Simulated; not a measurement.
# MnAs: which magnetic order is lowest

Does MnAs prefer parallel or opposed moments?

Calculated with an electronic-structure code; PBE; plane-wave spin-polarised DFT, collinear, default PAW files, self-consistent single point.

The experiments to compare with:

For MnAs, hexagonal NiAs-type (stoichiometric single crystal from earlier work, 0 K), “Tunable Second-Order Structural Transition in As-Deficient MnAs” (2024, arxiv:2408.07781) quotes earlier work: moment (saturation moment per Mn at 0 K, earlier single crystal) 3.4 ± 0.03 μB [literature value quoted from ref. [15]; 0 K value is necessarily extrapolated].

The database entry behind the starting cell differs from later determinations by our own check (0.1 to 0.3 % short, probably kX units), so it need not match the best structure at ambient conditions.

## Step 1: Starting point

It takes space group P6_3/mmc (No. 194, hexagonal). The conventional cell has a = 3.710 Å, b = 3.710 Å, c = 5.691 Å, α = 90.00°, β = 90.00°, γ = 120.00°. Nearest to Mn lie 6 As at 2.57 Å and 2 Mn at 2.85 Å. Nearest to As lie 6 Mn at 2.57 Å. Farther neighbours are not listed.

## Step 2: Start 1: ferro ++

The density is converged from the given moments; the state reached depends on that start.

All moments start parallel, the simplest order.

Input file input.yaml:

```yaml
crystal:
  lattice:
    - [3.71, 0.0, 0.0]
    - [-1.855, 3.212954248, 0.0]
    - [0.0, 0.0, 5.691]
  atoms:
    - { symbol: Mn, position: [0.0, 0.0, 0.0], spin: 3.5 }
    - { symbol: Mn, position: [0.0, 0.0, 0.5], spin: 3.5 }
    - { symbol: As, position: [0.3333333333, 0.6666666667, 0.25] }
    - { symbol: As, position: [0.6666666667, 0.3333333333, 0.75] }
magnetization:
  spin_polarized: true
kpoints:
  mp_grid: { grid: [14, 14, 8] }
hamiltonian:
  xc: pbe
scf:
  occupations: { method: fermi_dirac, width: 0.05 }
  lower_state_search: "off"
checkpoint:
  write: ground.run
  compress: false
  write_wavefunctions: false
  write_every: 100000
```

The run is started by

```bash
dft run input.yaml --threads 2 --pin off --max-ram 5120MiB --backend cpu --events-out ev --progress --plain --runs-dir out
```

Numbers of over 12 decimals in the logs are rounded to 6 here.

What it wrote:

```text
Engine: dft, aarch64-unknown-linux-gnu
Pseudopotentials: kind: paw
Pseudopotential: Mn, paw, valence charge 15, recommended cutoff 420 eV (normal), Mn.paw
Pseudopotential: As, paw, valence charge 15, recommended cutoff 420 eV (normal), As.paw
Functional definition: PBE
  parameter kappa = 0.804
  parameter beta = 0.066725
  exchange = pbe_x(kappa = kappa, mu = beta*pi^2/3)
  correlation = pbe_c(beta = beta)
Crystal: 4 atoms, lattice volume = 67.837 Å³
Basis set: ecut = 420 eV, 1339 PW (Γ)
Bands: 41, of which v1, the nominal top of the filled ones, is band 30 counted from 1 (29 counted from 0)
Symmetry: 24 space group operations
Space group: P63/mmc (ITA 194), of the structure as read, at distance tolerance 4.1e-5 Å
Magnetic group: BNS 194.263 (UNI 1493), of the structure as read, at distance tolerance 4.1e-5 Å
k-points: 120 of 1568
Non-local potential: Mn, projectors of the file, l = 0: 3, l = 1: 2, l = 2: 3, l = 3: 1
Non-local potential: As, projectors of the file, l = 0: 2, l = 1: 2, l = 2: 3, l = 3: 1
PAW form: soft (Blöchl's): semilocal exchange-correlation on the pseudo side does not see the compensation charge
PAW one-centre angular grid: Mn, 590 points (default); XC on 64 Gauss nodes
PAW one-centre angular grid: As, 590 points (default); XC on 64 Gauss nodes
Initial density: superposition of atomic densities (chi_scale 0.1, normalization cell)
Starting moments: Σ|m| = 7 μB on 2 of 4 sites
Initial wavefunctions: pseudopotential atomic-orbital guess
Functional: x = pbe(κ = 0.804, μ = 0.219515), c = pbe(β = 0.066725)
SCF iter   1: F=—  HF=-17510.950962 eV  |F-HF|=—  |Δ(HF+E_count)|=         —  Δρ=3.08e-2 (↑2.50e-2 ↓3.08e-2)  dr2=2.06e0  dr2_m=9.60e-2  M=6.039 μB ∫|m|=6.730 μB  β_m=0.30  ethr=3.10e-3  ⟨swp⟩=5.2  Hψ=32533  notcnv=0  defer=25
preconditioner: auto → Kerker (q_TF=auto, 2.673 Å⁻¹)  [metal: Δε(μ)=0.004 eV  Ē_g=8.327 eV  σ=0.050 eV  W_gap=0.02  n_scr=22 (ndim 8)  ℏωp=22.1 eV  f_vac=0.000  D(μ)=2.71/eV (n_scr^D=22)]
spin=Collinear: Kerker preconditioning applied to the charge; magnetization (m = ρ↑ − ρ↓) channel mixes plain (no charge-response kernel on spin).
SCF iter   2: F=—  HF=-17510.795256 eV  |F-HF|=—  |Δ(HF+E_count)|=   1.56e-1  Δρ=1.43e-2 (↑1.27e-2 ↓1.43e-2)  dr2=3.16e-1  dr2_m=4.94e-2  M=6.202 μB ∫|m|=6.879 μB  β_m=0.30  ethr=3.10e-3  ⟨swp⟩=2.0  Hψ=13556  notcnv=0  defer=686
Mixer restart at iter 2: flushing history
spin-set hold released at iteration 2 (the charge has settled, or the pull on large starting moments outlasts its swing): the magnetisation degrees of freedom join the quasi-Newton model from the next iteration; the mixer history was flushed
SCF iter   3: F=—  HF=-17510.800637 eV  |F-HF|=—  |Δ(HF+E_count)|=   5.38e-3  Δρ=1.11e-2 (↑9.60e-3 ↓1.11e-2)  dr2=2.15e-1  dr2_m=2.65e-2  M=6.197 μB ∫|m|=6.899 μB  β_m=0.65  ethr=5.27e-4  ⟨swp⟩=2.0  Hψ=10910  notcnv=0  defer=686
SCF iter   4: F=—  HF=-17510.799384 eV  |F-HF|=—  |Δ(HF+E_count)|=   1.25e-3  Δρ=4.44e-3 (↑3.21e-3 ↓4.44e-3)  dr2=3.60e-2  dr2_m=7.93e-4  M=6.225 μB ∫|m|=6.989 μB  β_m=0.70  ethr=3.58e-4  ⟨swp⟩=2.1  Hψ=13798  notcnv=0  defer=686
SCF iter   5: F=—  HF=-17510.797138 eV  |F-HF|=—  |Δ(HF+E_count)|=   2.25e-3  Δρ=2.53e-3 (↑2.53e-3 ↓1.26e-3)  dr2=1.03e-2  dr2_m=5.62e-4  M=6.211 μB ∫|m|=6.985 μB  β_m=0.75  ethr=5.99e-5  ⟨swp⟩=2.0  Hψ=14022  notcnv=0  defer=704
SCF iter   6: F=—  HF=-17510.796799 eV  |F-HF|=—  |Δ(HF+E_count)|=   3.38e-4  Δρ=1.48e-3 (↑1.48e-3 ↓8.43e-4)  dr2=4.21e-3  dr2_m=1.01e-4  M=6.221 μB ∫|m|=6.994 μB  β_m=0.88  ethr=1.72e-5  ⟨swp⟩=1.6  Hψ=10842  notcnv=0  defer=689
SCF iter   7: F=—  HF=-17510.796502 eV  |F-HF|=—  |Δ(HF+E_count)|=   2.98e-4  Δρ=3.22e-4 (↑3.22e-4 ↓1.61e-4)  dr2=1.98e-4  dr2_m=9.12e-6  M=6.232 μB ∫|m|=7.003 μB  β_m=0.82  ethr=7.01e-6  ⟨swp⟩=2.0  Hψ=10459  notcnv=0  defer=689
SCF iter   8: F=—  HF=-17510.796514 eV  |F-HF|=—  |Δ(HF+E_count)|=   1.29e-5  Δρ=7.56e-5 (↑6.09e-5 ↓7.56e-5)  dr2=9.49e-6  dr2_m=1.09e-7  M=6.235 μB ∫|m|=7.005 μB  β_m=0.91  ethr=3.30e-7  ⟨swp⟩=2.0  Hψ=11898  notcnv=0  defer=689
SCF iter   9: F=—  HF=-17510.796517 eV  |F-HF|=—  |Δ(HF+E_count)|=   2.20e-6  Δρ=1.54e-5 (↑1.52e-5 ↓1.54e-5)  dr2=6.55e-7  dr2_m=7.61e-9  M=6.235 μB ∫|m|=7.005 μB  β_m=0.87  ethr=1.58e-8  ⟨swp⟩=2.0  Hψ=11863  notcnv=0  defer=689
SCF iter  10: F=—  HF=-17510.796517 eV  |F-HF|=—  |Δ(HF+E_count)|=   9.56e-8  Δρ=1.34e-5 (↑9.95e-6 ↓1.34e-5)  dr2=4.00e-7  dr2_m=3.99e-9  M=6.235 μB ∫|m|=7.005 μB  β_m=0.81  ethr=1.09e-9  ⟨swp⟩=2.0  Hψ=13669  notcnv=0  defer=689
SCF iter  11: F=-17510.796517 eV  HF=-17510.796517 eV  |F-HF|=1.72e-8  |Δ(HF+E_count)|=   4.04e-8  Δρ=3.98e-6 (↑2.90e-6 ↓3.98e-6)  dr2=2.89e-8  dr2_m=4.17e-10  M=6.235 μB ∫|m|=7.005 μB  ethr=1.67e-10  ⟨swp⟩=1.4  Hψ=24687  notcnv=0
SCF 1 converged in 11 iterations: F = -17510.796517 eV  dr2 = 2.89e-8
  greatest PAW one-centre occupation: 1.002 electrons in one spin orbital (limit 2), on the Mn atom at site 1 (counted from 0), in its partial waves of l = 1
SCF converged after 11 iterations
Magnetization: 6.2347 μB (33.1173 up, 26.8827 down)
Absolute magnetization: 7.0029 μB (∫|ρ↑−ρ↓|, with the PAW one-centre terms)
Spin contamination: 0.2546 ħ² per cell (⟨S²⟩ above its minimum at these occupations)
Per-site moments (μB) at R_I (Å): [(3.138212, 1.060715), (3.138212, 1.060715), (-0.126116, 1.060715), (-0.126116, 1.060715)]
Free energy (F): -17510.796517 eV
Harris-Foulkes:  -17510.796517 eV  (|F-HF|=1.72e-8)
Internal energy: -17510.774415 eV  (E = F + TS)
E sigma→0 (E₀):  -17510.785466 eV
Entropy (-TS):   -0.022102 eV (-5.525 meV/atom)
Fermi energy:    13.294615 eV
--- Per-component energies (eV) ---
  E_band       = -915.528488
  E_kinetic    = 812.938381
  E_local      = -7130.014916  (includes V_loc(G=0)·N_el)
  E_nonlocal   = -847.780724
  E_hartree    = 3420.950494
  E_xc         = -384.067925
  E_vxc        = -447.341955  (∫ρ·V_xc dr)
  E_paw        = -6278.042857  (= ΣΔE_a)
  E_vpaw       = -145.219293  (= ΣTr[D̂ρ^β])
  E_aug_tail   = -0.000006  (compensation charges beyond the density's cutoff)
  E_ewald      = -7104.756863
  E_smearing   = -0.022102  (= −TS)
  E_closure    = 0.000000  (closes the sum)
  Σ components = -17510.796517   (vs F -17510.796517, Δ=0.00e0)
```

Elapsed: 32 s, on 2 threads of Arm Neoverse N1, shared host; peak memory 0.65 GiB; 63 s of CPU time.

The column dr2 measures how far the density is from self-consistency, as an energy; F and HF (Harris–Foulkes) agree once it is small.

Site moment by atom:

| atom | site moment (μB) |
| --- | --- |
| Mn1 | 3.14 |
| Mn2 | 3.14 |
| As3 | -0.13 |
| As4 | -0.13 |

The run ends ferromagnetic, with moments up to 3.14 μB.

## Step 3: Run 2 (antiferro +−)

Now an order with opposed moments, at the same cutoff and smearing.

input.yaml, the sections that differ from step 2:

```yaml
crystal:
  lattice:
    - [3.71, 0.0, 0.0]
    - [-1.855, 3.212954248, 0.0]
    - [0.0, 0.0, 5.691]
  atoms:
    - { symbol: Mn, position: [0.0, 0.0, 0.0], spin: 3.5 }
    - { symbol: Mn, position: [0.0, 0.0, 0.5], spin: -3.5 }
    - { symbol: As, position: [0.3333333333, 0.6666666667, 0.25] }
    - { symbol: As, position: [0.6666666667, 0.3333333333, 0.75] }
output:
  write_density: true
  write_potential: true
  elf: true
  volumetric_format: npy
# magnetization, kpoints, hamiltonian, scf, checkpoint: as in step 2
```

What it wrote:

```text
[...]
Crystal: 4 atoms, lattice volume = 67.837 Å³
Basis set: ecut = 420 eV, 1339 PW (Γ)
Bands: 41, of which v1, the nominal top of the filled ones, is band 30 counted from 1 (29 counted from 0)
Symmetry: 12 space group operations
[...]
k-points: 168 of 1568
[...]
Starting moments: Σ|m| = 7 μB on 2 of 4 sites
Starting magnetic order: altermagnet, g-wave, bulk spin-momentum locking; spin-degenerate planes through Γ normal to [0 0 1], [1 -1 0], [1 2 0], [2 1 0] of the run's lattice
[...]
SCF iter   1: F=—  HF=-17510.767870 eV  |F-HF|=—  |Δ(HF+E_count)|=         —  Δρ=2.82e-2 (↑2.82e-2 ↓2.82e-2)  dr2=2.00e0  dr2_m=1.08e-1  M=0.000 μB ∫|m|=6.519 μB  β_m=0.30  ethr=3.10e-3  ⟨swp⟩=4.7  Hψ=45869  notcnv=0  defer=109
[...]
SCF iter  12: F=-17510.663909 eV  HF=-17510.663909 eV  |F-HF|=5.48e-8  |Δ(HF+E_count)|=   4.36e-8  Δρ=6.88e-6 (↑6.76e-6 ↓6.88e-6)  dr2=9.01e-8  dr2_m=6.09e-9  M=0.000 μB ∫|m|=6.537 μB  ethr=1.67e-10  ⟨swp⟩=6.9  Hψ=46974  notcnv=0
SCF 1 converged in 12 iterations: F = -17510.663909 eV  dr2 = 9.01e-8
[...]
SCF converged after 12 iterations
Magnetization: 0.0000 μB (30.0000 up, 30.0000 down)
Absolute magnetization: 6.5412 μB (∫|ρ↑−ρ↓|, with the PAW one-centre terms)
[...]
Per-site moments (μB) at R_I (Å): [(2.986582, 1.060715), (-2.986576, 1.060715), (-1.8498991000461623e-7, 1.060715), (-1.8498991042755058e-7, 1.060715)]
Free energy (F): -17510.663909 eV
[...]
Internal energy: -17510.632670 eV  (E = F + TS)
E sigma→0 (E₀):  -17510.648290 eV
Entropy (-TS):   -0.031239 eV (-7.810 meV/atom)
Fermi energy:    13.119844 eV
[...]
--- Band table (eV; the first three rows and the last of 336) ---
  k-point 0 ↑: bands = [... 26 lower, 12.2726, 12.2726, 13.8034, 13.8034, 13.8357, 13.8357, 14.6709, 14.6944, ... 7 higher]
  k-point 1 ↑: bands = [... 26 lower, 12.0845, 12.0845, 13.7276, 13.7276, 14.1214, 14.1214, 14.1665, 14.6744, ... 7 higher]
  k-point 2 ↑: bands = [... 26 lower, 11.7155, 11.7155, 13.2792, 13.6775, 13.6775, 14.4271, 14.6089, 14.6089, ... 7 higher]
  k-point 167 ↓: bands = [... 26 lower, 11.0774, 11.2879, 11.3070, 12.9981, 13.1855, 13.8521, 14.3931, 14.3957, ... 7 higher]
```

Wall time 64 s (2 threads); peak memory 0.8 GiB.

Site moment by atom:

| atom | site moment (μB) |
| --- | --- |
| Mn1 | 2.99 |
| Mn2 | -2.99 |
| As3 | 0.00 |
| As4 | 0.00 |

The run ends antiferromagnetic, with moments up to 2.99 μB, 33.2 meV an atom above the first run in free energy.

Spin density in the ac plane at fractional y = 0.000, with atoms of Mn within 0.2 Å of it.

Values in e/Å³, 21 rows by 14 columns, each cell a mean:
```
 4.0  2.5  0.9  0.2  0.1  0.0  0.0  0.0  0.0  0.0  0.1  0.3  1.2  2.9
 1.6  1.0  0.4  0.1  0.0  0.0  0.0  0.0  0.0  0.0  0.1  0.2  0.5  1.1
 0.4  0.3  0.1  0.1  0.0  0.0  0.0  0.0  0.0  0.0  0.0  0.1  0.2  0.3
 0.1  0.1  0.0  0.0  0.0  0.0  0.0  0.0  0.0  0.0  0.0  0.0  0.1  0.1
 0.0  0.0  0.0  0.0  0.0  0.0  0.0  0.0  0.0  0.0  0.0  0.0  0.0  0.0
 0.0  0.0  0.0  0.0  0.0  0.0  0.0  0.0  0.0  0.0  0.0  0.0  0.0  0.0
-0.1 -0.1 -0.1  0.0  0.0  0.0  0.0  0.0  0.0  0.0  0.0  0.0 -0.1 -0.1
-0.5 -0.3 -0.2 -0.1  0.0  0.0  0.0  0.0  0.0  0.0  0.0 -0.1 -0.2 -0.4
-2.1 -1.3 -0.5 -0.1 -0.1  0.0  0.0  0.0  0.0  0.0 -0.1 -0.2 -0.6 -1.5
-4.7 -2.9 -1.0 -0.2 -0.1  0.0  0.0  0.0  0.0  0.0 -0.1 -0.4 -1.4 -3.4
-5.3 -3.3 -1.2 -0.3 -0.1  0.0  0.0  0.0  0.0  0.0 -0.1 -0.4 -1.5 -3.8
-2.6 -1.6 -0.6 -0.2 -0.1  0.0  0.0  0.0  0.0  0.0 -0.1 -0.3 -0.8 -1.9
-0.9 -0.5 -0.2 -0.1  0.0  0.0  0.0  0.0  0.0  0.0  0.0 -0.1 -0.3 -0.6
-0.2 -0.1 -0.1  0.0  0.0  0.0  0.0  0.0  0.0  0.0  0.0  0.0 -0.1 -0.2
-0.1  0.0  0.0  0.0  0.0  0.0  0.0  0.0  0.0  0.0  0.0  0.0  0.0  0.0
 0.0  0.0  0.0  0.0  0.0  0.0  0.0  0.0  0.0  0.0  0.0  0.0  0.0  0.0
 0.1  0.1  0.0  0.0  0.0  0.0  0.0  0.0  0.0  0.0  0.0  0.0  0.0  0.1
 0.3  0.2  0.1  0.0  0.0  0.0  0.0  0.0  0.0  0.0  0.0  0.1  0.1  0.2
 1.1  0.7  0.3  0.1  0.0  0.0  0.0  0.0  0.0  0.0  0.0  0.1  0.4  0.8
 3.4  2.1  0.7  0.2  0.1  0.0  0.0  0.0  0.0  0.0  0.1  0.3  1.0  2.4
 5.6  3.5  1.2  0.3  0.1  0.0  0.0  0.0  0.0  0.0  0.1  0.5  1.6  4.1
```
Columns run along a (3.7 Å), rows up along c (5.7 Å). Atoms in or near the plane, at fractional coordinates: Mn at (0.00, 0.00), Mn at (0.00, 0.50).

Valence density in the ac plane at fractional y = 0.000, with atoms of Mn within 0.2 Å of it. It is the smooth field of the valence electrons, not physical close to the nuclei.

Ten steps, logarithmic in the rise over the least value, from '0' (0 e/Å³) to '9' (26 e/Å³), each cell a mean:
```
98620000001368
76410000000246
33210000000123
11000011000001
00000111100000
00000111100000
11100000000011
43210000000123
77410000000257
98620000001379
98620000001479
87520000001357
54310000000135
21100000000011
00000011100000
00000111100000
00000011100000
22100000000112
65310000000245
88520000001368
99620000001479
```
Columns run along a (3.7 Å), rows up along c (5.7 Å). Atoms in or near the plane, at fractional coordinates: Mn at (0.00, 0.00), Mn at (0.00, 0.50).

ELF in the ac plane at fractional y = 0.000, with atoms of Mn within 0.2 Å of it. It is the smooth field of the valence electrons, not physical close to the nuclei.

Ten even steps from '0' (0.14) to '9' (0.89), each cell a mean:
```
98400111100158
65201233320035
11002455442001
00024555554200
11235555555321
11235555555311
00024555553100
21002444432002
76300223210146
98510011100268
98510011100269
86300122210147
43101344431013
00013555553100
00135555554210
11245555555321
00134555554200
00013555543000
54101334321024
87400122210157
98510011100269
```
Columns run along a (3.7 Å), rows up along c (5.7 Å). Atoms in or near the plane, at fractional coordinates: Mn at (0.00, 0.00), Mn at (0.00, 0.50).

## Step 4: Run 3 (antiferro q=(0,1/2,0) +−+−)

Wavevectors q are in fractions of the reciprocal vectors of the first cell as typed.

The cell is doubled to 8 atoms to hold this order.

input.yaml, the sections that differ from step 3:

```yaml
crystal:
  lattice:
    - [3.71, 0.0, 0.0]
    - [-3.71, 6.425908496, 0.0]
    - [0.0, 0.0, 5.691]
  atoms:
    - { symbol: Mn, position: [0.0, 0.0, 0.0], spin: 3.5 }
    - { symbol: Mn, position: [0.0, 0.5, 0.0], spin: -3.5 }
    - { symbol: Mn, position: [0.0, 0.0, 0.5], spin: 3.5 }
    - { symbol: Mn, position: [0.0, 0.5, 0.5], spin: -3.5 }
    - { symbol: As, position: [0.3333333333, 0.3333333334, 0.25] }
    - { symbol: As, position: [0.3333333333, 0.8333333333, 0.25] }
    - { symbol: As, position: [0.6666666667, 0.1666666666, 0.75] }
    - { symbol: As, position: [0.6666666667, 0.6666666666, 0.75] }
kpoints:
  mp_grid: { grid: [14, 7, 8] }
# magnetization, hamiltonian, scf, checkpoint: as in step 3
# output: removed
```

What it wrote:

```text
[...]
Crystal: 8 atoms, lattice volume = 135.674 Å³
Basis set: ecut = 420 eV, 2675 PW (Γ)
Bands: 81, of which v1, the nominal top of the filled ones, is band 60 counted from 1 (59 counted from 0)
Symmetry: 8 space group operations
[...]
k-points: 160 of 784
[...]
Starting moments: Σ|m| = 14 μB on 4 of 8 sites
[...]
Per-site moments (μB) at R_I (Å): [(2.985114, 1.060715), (-2.985112, 1.060715), (2.985114, 1.060715), (-2.985112, 1.060715), (0.022155, 1.060715), (-0.022155, 1.060715), (-0.022155, 1.060715), (0.022155, 1.060715)]
Free energy (F): -35021.324596 eV
[...]
Internal energy: -35021.276725 eV  (E = F + TS)
E sigma→0 (E₀):  -35021.300660 eV
Entropy (-TS):   -0.047870 eV (-5.984 meV/atom)
Fermi energy:    13.142629 eV
[...]
[key lines of the parts left out:]
SCF converged after 12 iterations
Magnetization: 0.0000 μB (60.0000 up, 60.0000 down)
```

It took 4 min on 2 threads; peak memory 2.1 GiB; 7.9 min of CPU time.

Site moment by atom:

| atom | site moment (μB) |
| --- | --- |
| Mn1 | 2.99 |
| Mn2 | -2.99 |
| Mn3 | 2.99 |
| Mn4 | -2.99 |
| As5 | 0.02 |
| As6 | -0.02 |
| As7 | -0.02 |
| As8 | 0.02 |

The run ends antiferromagnetic, with moments up to 2.99 μB, 33.6 meV an atom above the first run in free energy.

## Step 5: Order 4, typed as antiferro q=(0,0,1/2) +−+−

A self-consistent run from these starting moments shows which magnetic state they lead to.

This order needs a doubled cell of 8 atoms.

This run holds the same structure in another cell (b 7.420 → 3.710 Å, c 5.691 → 11.382 Å).

input.yaml, the sections that differ from step 4:

```yaml
crystal:
  lattice:
    - [3.71, 0.0, 0.0]
    - [-1.855, 3.212954248, 0.0]
    - [0.0, 0.0, 11.382]
  atoms:
    - { symbol: Mn, position: [0.0, 0.0, 0.0], spin: 3.5 }
    - { symbol: Mn, position: [0.0, 0.0, 0.5], spin: -3.5 }
    - { symbol: Mn, position: [0.0, 0.0, 0.25], spin: 3.5 }
    - { symbol: Mn, position: [0.0, 0.0, 0.75], spin: -3.5 }
    - { symbol: As, position: [0.3333333333, 0.6666666667, 0.125] }
    - { symbol: As, position: [0.3333333333, 0.6666666667, 0.625] }
    - { symbol: As, position: [0.6666666667, 0.3333333333, 0.375] }
    - { symbol: As, position: [0.6666666667, 0.3333333333, 0.875] }
kpoints:
  mp_grid: { grid: [14, 14, 4] }
# magnetization, hamiltonian, scf, checkpoint: as in step 4
```

What it wrote:

```text
[...]
Crystal: 8 atoms, lattice volume = 135.674 Å³
Basis set: ecut = 420 eV, 2667 PW (Γ)
Bands: 81, of which v1, the nominal top of the filled ones, is band 60 counted from 1 (59 counted from 0)
Symmetry: 12 space group operations
[...]
k-points: 72 of 784 (time reversal used)
[...]
Starting moments: Σ|m| = 14 μB on 4 of 8 sites
[...]
Per-site moments (μB) at R_I (Å): [(3.062834, 1.060715), (-3.062834, 1.060715), (3.062834, 1.060715), (-3.062834, 1.060715), (-0.114872, 1.060715), (0.114872, 1.060715), (-4.638848615596072e-18, 1.060715), (-3.606313093108854e-16, 1.060715)]
Free energy (F): -35021.539182 eV
[...]
Internal energy: -35021.498881 eV  (E = F + TS)
E sigma→0 (E₀):  -35021.519032 eV
Entropy (-TS):   -0.040301 eV (-5.038 meV/atom)
Fermi energy:    13.245746 eV
[...]
[key lines of the parts left out:]
SCF converged after 12 iterations
Magnetization: 0.0000 μB (60.0000 up, 60.0000 down)
```

Run time: 80 s. Hardware: 2 threads; peak memory 1 GiB; 2.6 min of CPU time.

The run ends antiferromagnetic, with moments up to 3.06 μB, 6.73 meV an atom above the first run in free energy.

(Part 1 of 2 ends here.)

[Logs and program files are shortened in this print: banners, set-up blocks, solver, clock and traceback lines can be left out without a mark of their own.]

[Logs are printed without paths, hosts, clocks, repeated set-up lines and the standing remarks that a program may print on its own settings, such as how far it seeks lower states.]

[Hosts, paths, dates, database ids (printed as entryN), source tags and the programs' standing remarks are cut or masked in the printed files.]

[Where a cell is said to come from a database of computed structures, the database is the Materials Project.]
